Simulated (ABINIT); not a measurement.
## Ca2Sn (Fm-3m): G0W0 with ABINIT, start to end

Aim: the G0W0 gap of Ca2Sn (Fm-3m) on PBEsol, step by step.

Calculated with ABINIT 10.8.3; PBEsol and many-body steps on it, plane waves.

Most raw output is cut from this account.

### 1. The starting structure

It takes space group Fm-3m (No. 225, cubic). Conventional cell: a = 7.561 Å, b = 7.561 Å, c = 7.561 Å, α = 90.00°, β = 90.00°, γ = 90.00°. Nearest to Ca lie 4 Sn at 3.27 Å. Nearest to Sn lie 8 Ca at 3.27 Å. Farther neighbours are not listed.

The cell and positions are those that the Materials Project relaxed with its own functionals (PBE, PBE+U or r2SCAN), kept fixed.

### 2. Ground state

This step: ABINIT 10.8.3; DFT, PBEsol, plane waves, norm-conserving pseudopotentials.

The ground-state density comes first.

Contents of run.abi:

```
acell 3*1.0 Angstrom
rprim 
  0.000000000000 3.780530860000 3.780530860000
  3.780530860000 0.000000000000 3.780530860000
  3.780530860000 3.780530860000 0.000000000000
ntypat 2
znucl 20 50
natom 3
typat 1 1 2
xred 
  0.750000000000 0.750000000000 0.750000000000
  0.250000000000 0.250000000000 0.250000000000
  0.000000000000 0.000000000000 0.000000000000
pp_dirpath "pseudos"
pseudos "Ca.upf, Sn.upf"
ecut 32
ngkpt 6 6 6
nshiftk 1
shiftk 0 0 0
kptopt 1
chksymbreak 0
nband 22
occopt 1
tolvrs 1e-10
nstep 60
prtwf 0
optforces 0
optstress 0
indata_prefix "in"
outdata_prefix "out"
tmpdata_prefix "tmp"
```

Started as:

```sh
OMP_NUM_THREADS=1 mpirun -n 4 abinit run.abi > log
```

Run time: 31 s. Hardware: 4 MPI ranks of Arm Neoverse V2, shared host; peak memory 0.43 GiB.

This step gave:

```
total energy               : -4244.5748 eV
gap                        : 0.6313 eV
k of the valence top       : 0.5, 0, 0
k of the conduction bottom : 0.5, 0.5, 0
least direct gap           : 0.6953 eV
```

The gap is indirect, with the least direct gap 0.06 eV higher.

### 3. Empty states on the mesh, 2×2×2 mesh, 67 bands

The sums over transitions need many empty states on a uniform mesh; this step solves for them.

Edit run.abi of step 2 so:

```diff
@@ -16,3 +16,3 @@
 ecut 32
-ngkpt 6 6 6
+ngkpt 2 2 2
 nshiftk 1
@@ -21,9 +21,10 @@
 chksymbreak 0
-nband 22
-occopt 1
-tolvrs 1e-10
+iscf -2
+irdden 1
+istwfk *1
+nband 67
+nbdbuf 6
+tolwfr 1e-09
 nstep 60
-prtwf 0
-optforces 0
-optstress 0
+prtvol 0
 indata_prefix "in"
```

Run time: 11 s. Hardware: 4 MPI ranks; peak memory 0.33 GiB; 45 s of CPU time.

This step gave:

| Quantity | Value |
| --- | --- |
| gap | 0.6313 eV |
| k of the valence top | 0.5, 0, 0 |
| k of the conduction bottom | 0.5, 0.5, 0 |
| least direct gap | 0.6953 eV |
| k points computed | 3 |
| lowest point of the top converged band, above the valence top | 23.24 eV |

On this mesh the gap is 0.631 eV.

### 4. Screening, 2×2×2 mesh, 61 bands, screening to 87.1 eV

The RPA dielectric matrix is built and inverted for each q.

This step: RPA screening on PBEsol, plane waves, norm-conserving pseudopotentials.

Edit run.abi of step 3 so:

```diff
@@ -21,10 +21,11 @@
 chksymbreak 0
-iscf -2
-irdden 1
 istwfk *1
-nband 67
-nbdbuf 6
-tolwfr 1e-09
-nstep 60
-prtvol 0
+occopt 1
+irdwfk 1
+optdriver 3
+nband 61
+ecuteps 3.2
+inclvkb 2
+awtr 1
+symchi 1
 indata_prefix "in"
```

Elapsed: 5.1 s, on 4 MPI ranks; peak memory 0.62 GiB.

This step gave:

* ε∞ with local fields, on this mesh, along the program's q direction: 46.72
* the same without local fields: 60.38
* plasma frequency: 20.83 eV
* plane waves in the screening matrix: 181

Local fields lower ε∞ by 23 %. On a Γ-centred mesh this coarse the value itself is usually too large, while a short band sum pulls it down.

### 5. Self-energy, 2×2×2 mesh, 61 bands, screening to 87.1 eV

The self-energy is evaluated for the states that the input lists, and the levels follow from it, in one-shot runs by the linearised quasiparticle equation.

This step: G0W0 on PBEsol, plane waves, norm-conserving pseudopotentials.

Edit run.abi of step 4 so:

```diff
@@ -24,8 +24,19 @@
 irdwfk 1
-optdriver 3
+optdriver 4
 nband 61
+gwcalctyp 0
+ecutsigx 32
+symsigma 1
+nkptgw 3
+kptgw 
+  0.5000000000 0.0000000000 0.0000000000
+  0.5000000000 0.5000000000 0.0000000000
+  0.0000000000 0.0000000000 0.0000000000
+bdgw 
+  16 19
+  16 19
+  15 20
 ecuteps 3.2
-inclvkb 2
-awtr 1
-symchi 1
+irdscr 1
+ppmodel 1
 indata_prefix "in"
```

Elapsed: 4.5 s, on 4 MPI ranks; peak memory 0.81 GiB.

This step gave:

```yaml
g0w0_gap_on_the_points_computed: 1.064 eV
starting_gap_on_the_mesh: 0.6313 eV
k_of_the_valence_top: 0.5, 0, 0
k_of_the_conduction_bottom: 0.5, 0.5, 0
z_at_the_valence_top: 0.778
z_at_the_conduction_bottom: 0.782
least_direct_g0w0_gap_on_the_computed_points: 1.346 eV
```

The gap on the mesh goes from 0.63 eV to 1.06 eV, a correction of +0.43 eV.

Limits: finite bands, cutoff and mesh; exchange with frozen shells missing; no spin-orbit coupling; coarse k mesh. v1 is the top filled band, c1 the lowest empty one. The levels before and after the correction (eV, zero at the valence-band top of each column):

|  | conduction bottom | valence top |
| --- | --- | --- |
| Kohn-Sham | 0.63 | 0.00 |
| G0W0 | 1.06 | 0.00 |

|  | level | energy (eV) |
| --- | --- | --- |
| Kohn-Sham | (0.5 0 0) v2-v1 | 0.000 |
| Kohn-Sham | (0.5 0 0) c1-c2 | 2.299 |
| Kohn-Sham | (0.5 0.5 0) v2-v1 | -0.064 |
| Kohn-Sham | (0.5 0.5 0) c1 | 0.631 |
| Kohn-Sham | (0.5 0.5 0) c2 | 1.515 |
| G0W0 | (0.5 0 0) v2-v1 | 0.000 |
| G0W0 | (0.5 0 0) c1-c2 | 3.273 |
| G0W0 | (0.5 0.5 0) v2-v1 | -0.282 |
| G0W0 | (0.5 0.5 0) c1 | 1.064 |
| G0W0 | (0.5 0.5 0) c2 | 2.410 |

### 6. Where the time went

Times are wall times on 4 MPI ranks of Arm Neoverse V2, shared host, good to a factor of about two.

| step | time | share | memory (GiB) |
| --- | --- | --- | --- |
| ground state | 31 s | 60 % | 0.43 |
| empty states on the mesh | 11 s | 22 % | 0.33 |
| screening | 5.1 s | 10 % | 0.62 |
| self-energy | 4.5 s | 9 % | 0.81 |

### 7. Results

- PBEsol gap: 0.63 eV, indirect
- G0W0 gap on the mesh: 1.06 eV
- GW settings: 2×2×2 mesh, 61 bands, screening to 87.1 eV, Godby-Needs plasmon pole
- known limits: not at the basis limit; exchange with frozen shells missing; mesh may overstate the screening; no spin-orbit coupling; coarse k mesh

What this shows: G0W0 moves the gap on the mesh from 0.63 eV to 1.06 eV (+0.43 eV), with Z of 0.78 and 0.78 at the edges. Local fields lower the RPA ε∞ on this mesh from 60.38 to 46.72; a Γ-centred mesh this coarse tends to raise both, most where the direct gap is narrow, while a short band sum lowers them. The dearest step here is «ground state». Bands and cutoff are finite, so the gap is not at the basis limit. The miss can reach some tenths of an eV and take either sign; the mesh is an error of its own. The 2×2×2 mesh is coarse for this cell, which bears on the long-range parts of exchange and screening. The norm-conserving file of at least one element keeps a d shell over frozen s and p shells of the same row. Exchange with those shells is missing from the self-energy, an error of 0.3 to 0.9 eV in cases checked, whose sign depends on which edge lies on those atoms. The RPA ε∞ on this mesh reaches over 25; with a narrow direct gap a coarse mesh can overstate it, and the correction is then too small. The many-body steps are scalar-relativistic: spin-orbit coupling is not in them.

[Paths, hosts, dates, memory and timing lines, banners, echoed tables and standing remarks are left out of the program output.]

[Logs are printed without paths, hosts, clocks, repeated set-up lines and the standing remarks that a program may print on its own settings, such as how far it seeks lower states.]

[Runs of the session that timed out or met a known fault of the program may be left out.]

[Hosts, paths, dates, database ids (printed as entryN), source tags and the programs' standing remarks are cut or masked in the printed files.]

[G0W0 gaps are taken among the corrected bands and points alone; a level outside them can change the order at an edge.]

[Where the unnamed code stands beside ABINIT at settings called matched, ABINIT's density can come from a denser mesh and the files from another edition; pairs whose starting gaps differed by over 0.03 eV were left out, so agreement reads better than it is.]
